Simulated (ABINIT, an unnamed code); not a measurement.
# CsPbF3 (Pm-3m): G0W0 with ABINIT, start to end, part 2 of 3

Wanted: ground state, empty states, screening and self-energy for CsPbF3 (Pm-3m).

ABINIT 10.8.3; PBEsol and many-body steps on it, plane waves. Known limits of the many-body steps: not at the basis limit; exchange with frozen shells missing; no spin-orbit coupling; coarse k mesh.

So far. Step 2 (Ground state): The gap is direct, at (0.500, 0.500, 0.500).

## Step 3: Bands along the symmetry lines

Level of this step: DFT, PBEsol, plane waves, norm-conserving pseudopotentials (ABINIT).

Levels along a band path, at the cheap level, show where the edges lie and whether the meshes to come will hold them.

run.abi reads:

```
acell 3*1.0 Angstrom
rprim 
  4.774800000000 0.000000000000 0.000000000000
  0.000000000000 4.774800000000 0.000000000000
  0.000000000000 0.000000000000 4.774800000000
ntypat 3
znucl 55 82 9
natom 5
typat 1 2 3 3 3
xred 
  0.500000000000 0.500000000000 0.500000000000
  0.000000000000 0.000000000000 0.000000000000
  0.500000000000 0.000000000000 0.000000000000
  0.000000000000 0.500000000000 0.000000000000
  0.000000000000 0.000000000000 0.500000000000
pp_dirpath "pseudos"
pseudos "Cs.upf, Pb.upf, F.upf"
ecut 36
iscf -2
irdden 1
kptopt 0
nkpt 50
kpt 
  0.00000000 0.00000000 0.00000000
  0.00000000 0.06250000 0.00000000
  0.00000000 0.12500000 0.00000000
  0.00000000 0.18750000 0.00000000
  0.00000000 0.25000000 0.00000000
  0.00000000 0.31250000 0.00000000
  0.00000000 0.37500000 0.00000000
  0.00000000 0.43750000 0.00000000
  0.00000000 0.50000000 0.00000000
  0.06250000 0.50000000 0.00000000
  0.12500000 0.50000000 0.00000000
  0.18750000 0.50000000 0.00000000
  0.25000000 0.50000000 0.00000000
  0.31250000 0.50000000 0.00000000
  0.37500000 0.50000000 0.00000000
  0.43750000 0.50000000 0.00000000
  0.50000000 0.50000000 0.00000000
  0.43750000 0.43750000 0.00000000
  0.37500000 0.37500000 0.00000000
  0.31250000 0.31250000 0.00000000
  0.25000000 0.25000000 0.00000000
  0.18750000 0.18750000 0.00000000
  0.12500000 0.12500000 0.00000000
  0.06250000 0.06250000 0.00000000
  0.00000000 0.00000000 0.00000000
  0.06250000 0.06250000 0.06250000
  0.12500000 0.12500000 0.12500000
  0.18750000 0.18750000 0.18750000
  0.25000000 0.25000000 0.25000000
  0.31250000 0.31250000 0.31250000
  0.37500000 0.37500000 0.37500000
  0.43750000 0.43750000 0.43750000
  0.50000000 0.50000000 0.50000000
  0.43750000 0.50000000 0.43750000
  0.37500000 0.50000000 0.37500000
  0.31250000 0.50000000 0.31250000
  0.25000000 0.50000000 0.25000000
  0.18750000 0.50000000 0.18750000
  0.12500000 0.50000000 0.12500000
  0.06250000 0.50000000 0.06250000
  0.00000000 0.50000000 0.00000000
  0.50000000 0.50000000 0.50000000
  0.50000000 0.50000000 0.43750000
  0.50000000 0.50000000 0.37500000
  0.50000000 0.50000000 0.31250000
  0.50000000 0.50000000 0.25000000
  0.50000000 0.50000000 0.18750000
  0.50000000 0.50000000 0.12500000
  0.50000000 0.50000000 0.06250000
  0.50000000 0.50000000 0.00000000
istwfk *1
nband 29
nbdbuf 2
tolwfr 1e-08
nstep 40
prtwf 0
prtvol 0
indata_prefix "in"
outdata_prefix "out"
tmpdata_prefix "tmp"
```

Launch:

```bash
$ OMP_NUM_THREADS=1 mpirun -n 4 abinit run.abi > log
```

Numbers of over 12 decimals in the logs are rounded to 6 here.

Output:

```text
.Version 10.8.3 of ABINIT. v10.8.2 released Aug 2026.

 Symmetries : space group Pm -3 m (#221); Bravais cP (primitive cubic)
[... echo of the input left out ...]
== DATASET  1 ==================================================================
-   mpi_nproc: 4, omp_nthreads: 1 (-1 if OMP is not activated)

--- !DatasetInfo
iteration_state: {dtset: 1, }
dimensions: {natom: 5, nkpt: 50, mband: 29, nsppol: 1, nspinor: 1, nspden: 1, mpw: 7624, }
cutoff_energies: {ecut:  36.0, pawecutdg:  -1.0, }
electrons: {nelect:   4.40000000E+01, charge:   0.00000000E+00, occopt:   1.00000000E+00, tsmear:   1.00000000E-02, }

 Real(R)+Recip(G) space primitive vectors, cartesian coordinates (Bohr,Bohr^-1):
 R(1)=  9.0230643  0.0000000  0.0000000  G(1)=  0.1108271  0.0000000  0.0000000
 R(2)=  0.0000000  9.0230643  0.0000000  G(2)=  0.0000000  0.1108271  0.0000000
 R(3)=  0.0000000  0.0000000  9.0230643  G(3)=  0.0000000  0.0000000  0.1108271
 Unit cell volume ucvol=  7.3461900E+02 bohr^3
 Angles (23,13,12)=  9.00000000E+01  9.00000000E+01  9.00000000E+01 degrees

 getcut: wavevector=  0.0000  0.0000  0.0000  ngfft=  50  50  50
         ecut(hartree)=     36.000   => boxcut(ratio)=   2.05163

--- Pseudopotential description ------------------------------------------------
- Cs Generated using ONCVPSP code by D. R. Hamann
- 55.00000   9.00000  180301                  znucl, zion, pspdat
12 -116133 3 -1 2384                          pspcod,pspxc,lmax,lloc,mmax
     nproj     2     2     2     2
  pspatm : epsatm=   22.12462466
         --- l  ekb(1:nproj) -->
             0    6.214110    0.767882
             1    6.311966    0.793598
             2    3.769790    0.913105
[...]
pspatm: atomic psp has been read  and splines computed

- Pb Generated using ONCVPSP code by D. R. Hamann
- 82.00000  14.00000  180301                  znucl, zion, pspdat
12 -116133 2 -1 1678                          pspcod,pspxc,lmax,lloc,mmax
     nproj     2     2     2     0
  pspatm : epsatm=   44.32674817
         --- l  ekb(1:nproj) -->
[...]
pspatm: atomic psp has been read  and splines computed

- F Generated using ONCVPSP code by D. R. Hamann
-  9.00000   7.00000  180301                  znucl, zion, pspdat
12 -116133 2 -1 832                           pspcod,pspxc,lmax,lloc,mmax
     nproj     2     2     1     0
  pspatm : epsatm=    4.89824381
         --- l  ekb(1:nproj) -->
[...]
2   -2.394754
 pspatm: atomic psp has been read  and splines computed

--------------------------------------------------------------------------------

================================================================================
 prteigrs : about to open file out_EIG
 Non-SCF case, kpt    1 (  0.00000  0.00000  0.00000), residuals and eigenvalues=
  6.70E-09  3.46E-09  9.40E-09  8.37E-09  4.74E-09  4.89E-09  9.96E-09  3.94E-09
[...]
Non-SCF case, kpt   50 (  0.50000  0.50000  0.00000), residuals and eigenvalues=
[...]
-1.7744E-01 -8.7229E-02 -5.0067E-02 -3.4465E-02 -3.4465E-02 -3.1003E-02
 -3.1003E-02 -3.0122E-02 -1.9644E-02  7.6224E-02  2.4538E-01  2.4538E-01
[...]
--- !ResultsGS
iteration_state: {dtset: 1, }
comment   : Summary of ground state results
lattice_vectors:
- [  9.0230643,   0.0000000,   0.0000000, ]
- [  0.0000000,   9.0230643,   0.0000000, ]
- [  0.0000000,   0.0000000,   9.0230643, ]
lattice_lengths: [   9.02306,    9.02306,    9.02306, ]
lattice_angles: [ 90.000,  90.000,  90.000, ] # degrees, (23, 13, 12)
lattice_volume:   7.3461900E+02
convergence: {deltae:  0.000E+00, res2:  0.000E+00, residm:  1.000E-08, diffor:  0.000E+00, }
etotal    :  -1.67514323E+02
entropy   :   0.00000000E+00
fermie    :   1.12022587E-01
cartesian_stress_tensor: null
pressure_GPa: null
xred      :
- [  5.0000E-01,   5.0000E-01,   5.0000E-01, Cs]
- [  0.0000E+00,   0.0000E+00,   0.0000E+00, Pb]
- [  5.0000E-01,   0.0000E+00,   0.0000E+00,  F]
- [  0.0000E+00,   5.0000E-01,   0.0000E+00,  F]
- [  0.0000E+00,   0.0000E+00,   5.0000E-01,  F]
cartesian_forces: null
force_length_stats: {min: null, max: null, mean: null, }

 Integrated electronic density in atomic spheres:
 ------------------------------------------------
 Atom  Sphere_radius  Integrated_density
[...]
================================================================================

 ----iterations are completed or convergence reached----

 Mean square residual over all n,k,spin=   67.260E-10; max=  99.996E-10
 reduced coordinates (array xred) for    5 atoms
[...]
0.000000000000      0.500000000000      0.000000000000
       0.000000000000      0.000000000000      0.500000000000

 cartesian coordinates (angstrom) at end:
    1      2.387400     2.387400     2.387400
    2      0.000000     0.000000     0.000000
    3      2.387400     0.000000     0.000000
    4      0.000000     2.387400     0.000000
    5      0.000000     0.000000     2.387400
 length scales=  1.889726125908  1.889726125908  1.889726125908 bohr
              =  1.000000000000  1.000000000000  1.000000000000 angstroms
 prteigrs : about to open file out_EIG
 Eigenvalues (hartree) for nkpt=  50  k points:
 kpt#   1, nband= 29, wtk=  1.00000, kpt=  0.0000  0.0000  0.0000 (reduced coord)
[...]
kpt#   2, nband= 29, wtk=  1.00000, kpt=  0.0000  0.0625  0.0000 (reduced coord)
[...]
kpt#   3, nband= 29, wtk=  1.00000, kpt=  0.0000  0.1250  0.0000 (reduced coord)
[...]
kpt#  49, nband= 29, wtk=  1.00000, kpt=  0.5000  0.5000  0.0625 (reduced coord)
[...]
0.30555    0.31515    0.34064    0.35957    0.35957
 kpt#  50, nband= 29, wtk=  1.00000, kpt=  0.5000  0.5000  0.0000 (reduced coord)
[...]
-0.47005   -0.20186   -0.18940   -0.18940   -0.17744   -0.08723   -0.05007   -0.03446
  -0.03446   -0.03100   -0.03100   -0.03012   -0.01964    0.07622    0.24538    0.24538
   0.31330    0.31809    0.32881    0.35748    0.35748

== END DATASET(S) ==============================================================
================================================================================

 -outvars: echo values of variables after computation  --------
            nband          29
             nkpt          50
          spgroup         221
 [... the other variables as echoed above ...]

 Calculation completed.
```

Numbers from this step:

```
gap                        : 2.530 eV
k of the valence top       : 0.5, 0.5, 0.5
k of the conduction bottom : 0.5, 0.5, 0.5
least direct gap           : 2.530 eV
```

The gap is 2.530 eV, as in the run before at this level.

Electronic bands along the path, in eV, zero at the top of the highest filled band:

```csv
point,band 19,band 20,band 21,band 22,band 23,band 24,band 25,band 26
Γ,-3.88,-3.74,-3.74,-3.74,4.36,4.49,4.49,6.29
halfway,-3.91,-3.78,-3.78,-3.24,3.85,4.81,5.48,5.55
X,-3.92,-3.83,-3.83,-2.10,3.01,5.17,5.24,5.24
halfway,-3.91,-3.85,-3.69,-1.70,3.31,4.54,5.37,5.54
M,-3.89,-3.87,-3.58,-0.97,3.63,3.63,5.48,5.61
halfway,-3.84,-3.83,-3.68,-2.69,4.04,4.62,5.42,5.48
Γ,-3.88,-3.74,-3.74,-3.74,4.36,4.49,4.49,6.29
halfway,-3.73,-3.72,-3.72,-2.21,4.19,4.19,4.40,6.10
R,-3.58,-3.58,-3.58,0.00,2.53,2.53,2.53,8.08
halfway,-3.77,-3.75,-3.67,-1.34,3.18,3.86,4.59,6.16
X,-3.92,-3.83,-3.83,-2.10,3.01,5.17,5.24,5.24
jump to R,-3.58,-3.58,-3.58,0.00,2.53,2.53,2.53,8.08
halfway,-3.73,-3.73,-3.58,-0.66,3.02,3.02,3.84,6.28
M,-3.89,-3.87,-3.58,-0.97,3.63,3.63,5.48,5.61
```

## Step 4: Empty states on the mesh, 2×2×2 mesh, 216 bands

The sums over transitions need many empty states on a uniform mesh; this step solves for them.

run.abi reads:

```
acell 3*1.0 Angstrom
rprim 
  4.774800000000 0.000000000000 0.000000000000
  0.000000000000 4.774800000000 0.000000000000
  0.000000000000 0.000000000000 4.774800000000
ntypat 3
znucl 55 82 9
natom 5
typat 1 2 3 3 3
xred 
  0.500000000000 0.500000000000 0.500000000000
  0.000000000000 0.000000000000 0.000000000000
  0.500000000000 0.000000000000 0.000000000000
  0.000000000000 0.500000000000 0.000000000000
  0.000000000000 0.000000000000 0.500000000000
pp_dirpath "pseudos"
pseudos "Cs.upf, Pb.upf, F.upf"
ecut 36
ngkpt 2 2 2
nshiftk 1
shiftk 0 0 0
kptopt 1
chksymbreak 0
iscf -2
irdden 1
istwfk *1
nband 216
nbdbuf 18
tolwfr 1e-09
nstep 60
prtvol 0
indata_prefix "in"
outdata_prefix "out"
tmpdata_prefix "tmp"
```

Output:

```text
.Version 10.8.3 of ABINIT. v10.8.2 released Aug 2026.

 Symmetries : space group Pm -3 m (#221); Bravais cP (primitive cubic)
[... echo of the input left out ...]
== DATASET  1 ==================================================================
-   mpi_nproc: 4, omp_nthreads: 1 (-1 if OMP is not activated)

--- !DatasetInfo
iteration_state: {dtset: 1, }
dimensions: {natom: 5, nkpt: 4, mband: 216, nsppol: 1, nspinor: 1, nspden: 1, mpw: 7624, }
cutoff_energies: {ecut:  36.0, pawecutdg:  -1.0, }
electrons: {nelect:   4.40000000E+01, charge:   0.00000000E+00, occopt:   1.00000000E+00, tsmear:   1.00000000E-02, }

 Real(R)+Recip(G) space primitive vectors, cartesian coordinates (Bohr,Bohr^-1):
 R(1)=  9.0230643  0.0000000  0.0000000  G(1)=  0.1108271  0.0000000  0.0000000
 R(2)=  0.0000000  9.0230643  0.0000000  G(2)=  0.0000000  0.1108271  0.0000000
 R(3)=  0.0000000  0.0000000  9.0230643  G(3)=  0.0000000  0.0000000  0.1108271
 Unit cell volume ucvol=  7.3461900E+02 bohr^3
 Angles (23,13,12)=  9.00000000E+01  9.00000000E+01  9.00000000E+01 degrees

 getcut: wavevector=  0.0000  0.0000  0.0000  ngfft=  50  50  50
         ecut(hartree)=     36.000   => boxcut(ratio)=   2.05163

--- Pseudopotential description ------------------------------------------------
- Cs Generated using ONCVPSP code by D. R. Hamann
- 55.00000   9.00000  180301                  znucl, zion, pspdat
12 -116133 3 -1 2384                          pspcod,pspxc,lmax,lloc,mmax
     nproj     2     2     2     2
  pspatm : epsatm=   22.12462466
         --- l  ekb(1:nproj) -->
             0    6.214110    0.767882
             1    6.311966    0.793598
             2    3.769790    0.913105
[...]
pspatm: atomic psp has been read  and splines computed

- Pb Generated using ONCVPSP code by D. R. Hamann
- 82.00000  14.00000  180301                  znucl, zion, pspdat
12 -116133 2 -1 1678                          pspcod,pspxc,lmax,lloc,mmax
     nproj     2     2     2     0
  pspatm : epsatm=   44.32674817
         --- l  ekb(1:nproj) -->
[...]
pspatm: atomic psp has been read  and splines computed

- F Generated using ONCVPSP code by D. R. Hamann
-  9.00000   7.00000  180301                  znucl, zion, pspdat
12 -116133 2 -1 832                           pspcod,pspxc,lmax,lloc,mmax
     nproj     2     2     1     0
  pspatm : epsatm=    4.89824381
         --- l  ekb(1:nproj) -->
[...]
2   -2.394754
 pspatm: atomic psp has been read  and splines computed

--------------------------------------------------------------------------------

================================================================================
 prteigrs : about to open file out_EIG
 Non-SCF case, kpt    1 (  0.00000  0.00000  0.00000), residuals and eigenvalues=
  1.96E-10  1.51E-10  5.33E-10  8.37E-11  1.63E-10  3.71E-10  7.23E-10  2.34E-10
  2.39E-10  5.67E-11  1.48E-10  9.03E-10  8.11E-10  8.33E-11  4.56E-10  7.55E-10
  4.03E-10  4.97E-10  6.96E-10  2.12E-10  6.34E-10  8.77E-10  3.80E-10  4.85E-10
[...]
-7.2134E-01 -7.1385E-01 -7.1385E-01 -6.6591E-01 -4.7475E-01 -4.7475E-01
 -4.7475E-01 -4.6440E-01 -4.6440E-01 -1.8438E-01 -1.8438E-01 -1.8438E-01
 -1.0826E-01 -9.0883E-02 -9.0883E-02 -9.0883E-02 -3.0576E-02 -3.0576E-02
[...]
2.8705E+00  2.8705E+00  2.8705E+00  2.8747E+00  2.8747E+00  2.8747E+00
  2.9115E+00  2.9115E+00  2.9216E+00  2.9711E+00  2.9712E+00  2.9810E+00
 prteigrs : prtvol=0 or 1, do not print more k-points.

--- !ResultsGS
iteration_state: {dtset: 1, }
comment   : Summary of ground state results
lattice_vectors:
- [  9.0230643,   0.0000000,   0.0000000, ]
- [  0.0000000,   9.0230643,   0.0000000, ]
- [  0.0000000,   0.0000000,   9.0230643, ]
lattice_lengths: [   9.02306,    9.02306,    9.02306, ]
lattice_angles: [ 90.000,  90.000,  90.000, ] # degrees, (23, 13, 12)
lattice_volume:   7.3461900E+02
convergence: {deltae:  0.000E+00, res2:  0.000E+00, residm:  9.941E-10, diffor:  0.000E+00, }
etotal    :  -1.67514323E+02
entropy   :   0.00000000E+00
fermie    :   1.12022587E-01
cartesian_stress_tensor: null
pressure_GPa: null
xred      :
- [  5.0000E-01,   5.0000E-01,   5.0000E-01, Cs]
- [  0.0000E+00,   0.0000E+00,   0.0000E+00, Pb]
- [  5.0000E-01,   0.0000E+00,   0.0000E+00,  F]
- [  0.0000E+00,   5.0000E-01,   0.0000E+00,  F]
- [  0.0000E+00,   0.0000E+00,   5.0000E-01,  F]
cartesian_forces: null
force_length_stats: {min: null, max: null, mean: null, }

 Integrated electronic density in atomic spheres:
 ------------------------------------------------
 Atom  Sphere_radius  Integrated_density
[...]
================================================================================

 ----iterations are completed or convergence reached----

 Mean square residual over all n,k,spin=   46.649E-11; max=  99.412E-11
 reduced coordinates (array xred) for    5 atoms
[...]
0.000000000000      0.500000000000      0.000000000000
       0.000000000000      0.000000000000      0.500000000000

 cartesian coordinates (angstrom) at end:
    1      2.387400     2.387400     2.387400
    2      0.000000     0.000000     0.000000
    3      2.387400     0.000000     0.000000
    4      0.000000     2.387400     0.000000
    5      0.000000     0.000000     2.387400
 length scales=  1.889726125908  1.889726125908  1.889726125908 bohr
              =  1.000000000000  1.000000000000  1.000000000000 angstroms
 prteigrs : about to open file out_EIG
 Eigenvalues (hartree) for nkpt=   4  k points:
 kpt#   1, nband=216, wtk=  0.12500, kpt=  0.0000  0.0000  0.0000 (reduced coord)
[...]
2.80023    2.84757    2.84757    2.84757    2.87053    2.87053    2.87053    2.87471
   2.87471    2.87471    2.91155    2.91155    2.92161    2.97109    2.97117    2.98101
 prteigrs : prtvol=0 or 1, do not print more k-points.

== END DATASET(S) ==============================================================
================================================================================

 -outvars: echo values of variables after computation  --------
            nband         216
             nkpt           4
          spgroup         221
 [... the other variables as echoed above ...]

 Calculation completed.
```

This step gave:

```yaml
gap: 2.530 eV
k_of_the_valence_top: 0.5, 0.5, 0.5
k_of_the_conduction_bottom: 0.5, 0.5, 0.5
least_direct_gap: 2.530 eV
k_points_computed: 4
lowest_point_of_the_top_converged_band_above_the_valence_top: 72.4351 eV
```

On this mesh the gap is 2.530 eV.

## Step 5: Screening, 2×2×2 mesh, 198 bands, screening to 176.9 eV

The RPA dielectric matrix is built and inverted for each q.

This step: RPA screening on PBEsol, plane waves, norm-conserving pseudopotentials.

run.abi, as its differences from that of step 4:

```diff
@@ -23,10 +23,11 @@
 chksymbreak 0
-iscf -2
-irdden 1
 istwfk *1
-nband 216
-nbdbuf 18
-tolwfr 1e-09
-nstep 60
-prtvol 0
+occopt 1
+irdwfk 1
+optdriver 3
+nband 198
+ecuteps 6.5
+inclvkb 2
+awtr 1
+symchi 1
 indata_prefix "in"
```

Output:

```text
.Version 10.8.3 of ABINIT. v10.8.2 released Aug 2026.

 Symmetries : space group Pm -3 m (#221); Bravais cP (primitive cubic)
[... echo of the input left out ...]
== DATASET  1 ==================================================================
-   mpi_nproc: 4, omp_nthreads: 1 (-1 if OMP is not activated)

--- !DatasetInfo
iteration_state: {dtset: 1, }
dimensions: {natom: 5, nkpt: 4, mband: 198, nsppol: 1, nspinor: 1, nspden: 1, mpw: 7624, }
cutoff_energies: {ecut:  36.0, pawecutdg:  -1.0, }
electrons: {nelect:   4.40000000E+01, charge:   0.00000000E+00, occopt:   1.00000000E+00, tsmear:   1.00000000E-02, }

 SCREENING: Calculation of the susceptibility and dielectric matrices

 Based on a program developped by R.W. Godby, V. Olevano, G. Onida, and L. Reining.
 Incorporated in ABINIT by V. Olevano, G.-M. Rignanese, and M. Torrent.
.Using double precision arithmetic ; gwpc =  8

[... cell and pseudopotentials left out ...]
--------------------------------------------------------------------------------

 ==== K-mesh for the wavefunctions ====
 Number of points in the irreducible wedge :     4
[... list of points left out ...]
 Together with 48 symmetry operations and time-reversal symmetry
 yields     8 points in the full Brillouin Zone.

 ==== Q-mesh for the screening function ====
 Number of points in the irreducible wedge :     4
[... list of points left out ...]
 Together with 48 symmetry operations and time-reversal symmetry
 yields     8 points in the full Brillouin Zone.

 setmesh: FFT mesh size selected  =    36x   36x   36
          total number of points  =        46656

 vcoul_init : cutoff-mode = AUXILIARY_FUNCTION
 q-points for optical limit:   1
     1)      0.000010    0.000020    0.000030

- screening: taking advantage of time-reversal symmetry
- Maximum band index for partially occupied states nbvw = 22
- Remaining bands to be divided among processors   nbcw = 176
- Number of bands treated by each node ~44

 Number of electrons calculated from density =   44.0000; Expected =   44.0000
 average of density, n =  0.059895
 r_s =    1.5855
 omega_plasma =   23.6075 [eV]

 calculating chi0 at frequencies [eV] :
  1    0.000000E+00    0.000000E+00
  2    0.000000E+00    2.360755E+01

--------------------------------------------------------------------------------
  q-point number  1        q = ( 0.000000, 0.000000, 0.000000) [r.l.u.]
--------------------------------------------------------------------------------
[... chi0 elements left out ...]
 For q-point:  0.000010 0.000020 0.000030
  dielectric constant =   4.4405
  dielectric constant without local fields =   5.1942

  Average fulfillment of the sum rule on Im[epsilon] for q-point    1 :     75.62  [%]
[... wings left out ...]
  q-point number  2        q = ( 0.500000, 0.000000, 0.000000) [r.l.u.]
--------------------------------------------------------------------------------
[... chi0 elements left out ...]
  Average fulfillment of the sum rule on Im[epsilon] for q-point    2 :     85.23  [%]

 [... 2 further q-points ...]
```

Numbers from this step:

- ε∞ with local fields, on this mesh, along the program's q direction: 4.441
- the same without local fields: 5.194
- plasma frequency: 23.61 eV
- plane waves in the screening matrix: 587

Local fields lower ε∞ by 15 %. On a Γ-centred mesh this coarse the value itself is usually too large, while a short band sum pulls it down.

(Part 2 of 3 ends here.)

[Paths, hosts, dates, memory and timing lines, banners, echoed tables and standing remarks are left out of the program output.]

[Logs are printed without paths, hosts, clocks, repeated set-up lines and the standing remarks that a program may print on its own settings, such as how far it seeks lower states.]

[Runs of the session that timed out or met a known fault of the program may be left out.]

[Hosts, paths, dates, database ids (printed as entryN), source tags and the programs' standing remarks are cut or masked in the printed files.]

[G0W0 gaps are taken among the corrected bands and points alone; a level outside them can change the order at an edge.]

[Where the unnamed code stands beside ABINIT at settings called matched, ABINIT's density can come from a denser mesh and the files from another edition; pairs whose starting gaps differed by over 0.03 eV were left out, so agreement reads better than it is.]
